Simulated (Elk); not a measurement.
**Energy-loss spectra of BAs at finite momentum**

What would EELS show for BAs at finite q?

Main program and level: Elk 11.2.3 (patched build); DFT, PBE, all-electron APW+lo, Dirac cores, scalar-relativistic bands, linear-response TDDFT with the ALDA kernel, finite momentum transfer.

## 1. Starting point

It takes space group F-43m (No. 216, cubic). The conventional cell has a = 4.777 Å, b = 4.777 Å, c = 4.777 Å, α = 90.00°, β = 90.00°, γ = 90.00°. As has 4 B at 2.07 Å nearest. B has 4 As at 2.07 Å nearest. Farther neighbours are not listed.

As a file:

```cif
data_structure
_symmetry_space_group_name_H-M 'P 1'
_symmetry_Int_Tables_number 1
_cell_length_a 3.3778
_cell_length_b 3.3778
_cell_length_c 3.3778
_cell_angle_alpha 60.000
_cell_angle_beta 60.000
_cell_angle_gamma 60.000
_cell_volume 27.25
loop_
_atom_site_label
_atom_site_type_symbol
_atom_site_fract_x
_atom_site_fract_y
_atom_site_fract_z
_atom_site_occupancy
As1 As 0.75000 0.75000 0.75000 1
B2 B 0.00000 0.00000 0.00000 1
```

## 2. Ground state

First the ground state: is it a metal or has it a gap?

This step: DFT, PBE, all-electron APW+lo, Dirac cores, scalar-relativistic bands, ground state (Elk 11.2.3 (patched build)).

The input, elk.in:

```
tasks
  0
  120

xctype
  20

nempty
  10

lorbcnd
  .true.

rgkmax
  7.0

swidth
  0.0018375

maxscl
  100

epsengy
  1e-05

sppath
  './'

avec
  0.000000000000 4.513610848669 4.513610848669
  4.513610848669 0.000000000000 4.513610848669
  4.513610848669 4.513610848669 0.000000000000

atoms
  2
  'As.in'
  1
  0.750000000000 0.750000000000 0.750000000000   0.000 0.000 0.000
  'B.in'
  1
  0.000000000000 0.000000000000 0.000000000000   0.000 0.000 0.000

ngridk
  9 9 9

vkloff
  0.0500 0.1500 0.2500
```

On the command line:

```bash
OMP_NUM_THREADS=2 elk
```

Numbers of over 12 decimals in the logs are rounded to 6 here.

Output:

```text
┌─────────────────────────┐
│ Elk code version 11.2.3 │
└─────────────────────────┘

All units are atomic (Hartree, Bohr, etc.)

┌─────────────────────────────────────────────────┐
│ Ground-state run starting from atomic densities │
└─────────────────────────────────────────────────┘

Lattice vectors :
   0.000000000       4.513610849       4.513610849
   4.513610849       0.000000000       4.513610849
   4.513610849       4.513610849       0.000000000

Reciprocal lattice vectors :
 -0.6960264761      0.6960264761      0.6960264761
[...]
species : 1 (As)
   atom 1                    :    31.14812393     (  0.4734419135E-03)
  species : 2 (B)
   atom 1                    :    3.624586321     (  0.1879645730E-03)
 total in muffin-tins        :    34.77271026
 total calculated charge     :    37.99992343
 total charge                :    38.00000000
 error                       :   0.7657448298E-04

┌──────────────────────────────┐
│ Self-consistent loop stopped │
└──────────────────────────────┘

Warning : core states of species 1 leak from the muffin-tin :   0.4734419135E-03

Warning : core states of species 2 leak from the muffin-tin :   0.1879645730E-03

Wrote STATE.OUT
[key lines of the parts left out:]
total energy                :     -2285.9474274764
```

Run time: 2.6 min. Hardware: 2 threads of Intel Xeon Platinum 8375C at 2.90GHz (Ice Lake), shared host; peak memory 0.2 GiB.

This step gave:

| Quantity | Value |
| --- | --- |
| total energy | -2286 Ha |
| Fermi energy | 8.509 eV |
| DOS at the Fermi level | 1.20e-6 states/eV/cell |
| gap on the k-mesh | 1.231 eV |
| direct gap on the mesh | 3.282 eV |

There is a gap, 1.23 eV on this mesh (points off the mesh can give less).

## 3. Loss at finite momentum

At finite momentum transfer the loss function −Im 1/ε shows plasmons and single-particle transitions.

This step: DFT, PBE, all-electron APW+lo, Dirac cores, scalar-relativistic bands, linear-response TDDFT with the ALDA kernel, finite momentum transfer (Elk 11.2.3 (patched build)).

elk.in, as its differences from that of step 2:

```diff
@@ -1,4 +1,12 @@
 tasks
-  0
-  120
+  320
+
+fxctype
+  3
+
+gmaxrf
+  3
+
+vecql
+  0.000000000000 0.000000000000 0.111111111111
 
@@ -17,9 +25,7 @@
 swidth
-  0.0018375
+  0.0073499
 
-maxscl
-  100
-
-epsengy
-  1e-05
+wplot
+  400 100 0
+  0.0 1.10248
```

On the command line:

```bash
OMP_NUM_THREADS=2 elk
```

Output:

```text
┌─────────────────────────────────┐
│ Elk code version 11.2.3 started │
└─────────────────────────────────┘

Info(readinput): the functional depends on the density's gradient
 muffin-tin radial points multiplied by    2.00000
 (not where nrmtscf is given)

┌────────────────────┐
│ Current task : 320 │
└────────────────────┘
Info(checkmt): changed muffin-tin radius of species 1 (As) from   2.4000 to   2.2051
Info(checkmt): changed muffin-tin radius of species 2 (B) from   1.8000 to   1.6538

Info(findsymcrys): atomic basis shift (lattice) :
  0.2500000000      0.2500000000      0.2500000000
See GEOMETRY.OUT for new atomic positions

Info(tddftlr):
 Dielectric tensor written to EPSILON_TDDFT.OUT
 Inverse written to EPSINV_TDDFT.OUT
 q-vector (lattice coordinates) :
   0.000000000       0.000000000      0.1111111111
 q-vector length :   0.1339503578

┌──────────────────┐
│ Elk code stopped │
└──────────────────┘
```

Wall time 2.9 min (2 threads); peak memory 0.14 GiB.

Numbers from this step:

| Property | Result |
| --- | --- |
| centre of weight of the strongest loss peak in the window | 21.85 eV |

|q| = 0.25 Å⁻¹. The momentum lies along (0.58, 0.58, -0.58); sum at mesh points, not converged in k. Loss function −Im 1/ε(q,E), q = 0.25 Å⁻¹ against energy loss; read off at these points:

```tsv
energy loss (eV)	loss function −Im 1/ε(q,E), q = 0.25 Å⁻¹
1.0	0.00125
2.0	0.00282
3.0	0.00859
4.0	0.0190
5.0	0.0317
6.0	0.0435
7.0	0.0584
8.0	0.0763
9.0	0.122
10.0	0.201
11.0	0.175
12.0	0.243
13.0	0.419
14.0	0.416
15.0	0.574
16.0	0.743
17.0	1.01
18.0	1.49
19.0	1.89
20.0	2.37
21.0	3.64
21.4	4.36
22.0	3.68
23.0	3.36
24.0	1.60
25.0	0.968
26.0	0.675
27.0	0.510
28.0	0.406
29.0	0.315
```

The loss function −Im 1/ε(q,E), q = 0.25 Å⁻¹ has its highest peak at 21.4 eV.

## 4. Loss at larger momentum

This step: DFT, PBE, all-electron APW+lo, Dirac cores, scalar-relativistic bands, RPA, finite momentum transfer (Elk 11.2.3 (patched build)).

elk.in, as its differences from that of step 3:

```diff
@@ -4,3 +4,3 @@
 fxctype
-  3
+  1
 
@@ -10,3 +10,3 @@
 vecql
-  0.000000000000 0.000000000000 0.111111111111
+  1.555555555556 0.000000000000 0.000000000000
 
@@ -29,3 +29,3 @@
   400 100 0
-  0.0 1.10248
+  0.0 1.46997
```

On the command line:

```bash
OMP_NUM_THREADS=2 elk
```

Output:

```text
┌─────────────────────────────────┐
│ Elk code version 11.2.3 started │
└─────────────────────────────────┘

Info(readinput): the functional depends on the density's gradient
 muffin-tin radial points multiplied by    2.00000
 (not where nrmtscf is given)

┌────────────────────┐
│ Current task : 320 │
└────────────────────┘
Info(checkmt): changed muffin-tin radius of species 1 (As) from   2.4000 to   2.2051
Info(checkmt): changed muffin-tin radius of species 2 (B) from   1.8000 to   1.6538

Info(findsymcrys): atomic basis shift (lattice) :
  0.2500000000      0.2500000000      0.2500000000
See GEOMETRY.OUT for new atomic positions

Info(tddftlr):
 Dielectric tensor written to EPSILON_TDDFT.OUT
 Inverse written to EPSINV_TDDFT.OUT
 q-vector (lattice coordinates) :
   1.555555556       0.000000000       0.000000000
 q-vector length :    1.875305009

┌──────────────────┐
│ Elk code stopped │
└──────────────────┘
```

Elapsed: 2.9 min, on 2 threads; peak memory 0.14 GiB; 5.7 min of CPU time.

The loss function −Im 1/ε(q,E), q = 3.54 Å⁻¹ has structure finer than the step of the table below, so its rows give means over 1 eV, whole bins alone (the curve runs from 0.1000 to 36.3 eV). Peaks (eV: height): 19.3: 0.104, 30.0: 0.144, 34.2: 0.142.

|q| = 3.54 Å⁻¹. The momentum lies along (-0.58, 0.58, 0.58); shown as far as the bands summed reach, 36 eV; sum at mesh points, not converged in k. Loss function −Im 1/ε(q,E), q = 3.54 Å⁻¹ against energy loss; means over each step:

```tsv
energy loss (eV)	loss function −Im 1/ε(q,E), q = 3.54 Å⁻¹
1	2.8e-4
2	7.0e-4
3	0.00235
4	0.00903
5	0.0141
6	0.0246
7	0.0364
8	0.0377
9	0.0477
10	0.0536
11	0.0593
12	0.0671
13	0.0780
14	0.0768
15	0.0769
16	0.0798
17	0.0881
18	0.0913
19	0.0999
20	0.0972
21	0.0937
22	0.0964
23	0.0874
24	0.0846
25	0.0976
26	0.101
27	0.0972
28	0.114
29	0.120
30	0.132
31	0.131
32	0.128
33	0.123
34	0.135
35	0.130
```

## 5. Summary of results

```json
{"centre of weight of the strongest loss peak in the window (loss at finite momentum, q = 0.25 per Å)": "21.9 eV"}
```

At q = 0.25 Å⁻¹ the loss function has distinct maxima near 21.4 eV. Heights and fine structure depend on the k-mesh and the broadening typed. The window ends at 30 eV, and stronger loss can lie above it. Excitons are missing, and the PBE gap shifts the onset of loss.

[Machine, clock and banner lines and Python warnings are left out of the logs.]

[Logs are printed without paths, hosts, clocks, repeated set-up lines and the standing remarks that a program may print on its own settings, such as how far it seeks lower states.]

[Hosts, paths, dates, database ids (printed as entryN), source tags and the programs' standing remarks are cut or masked in the printed files.]
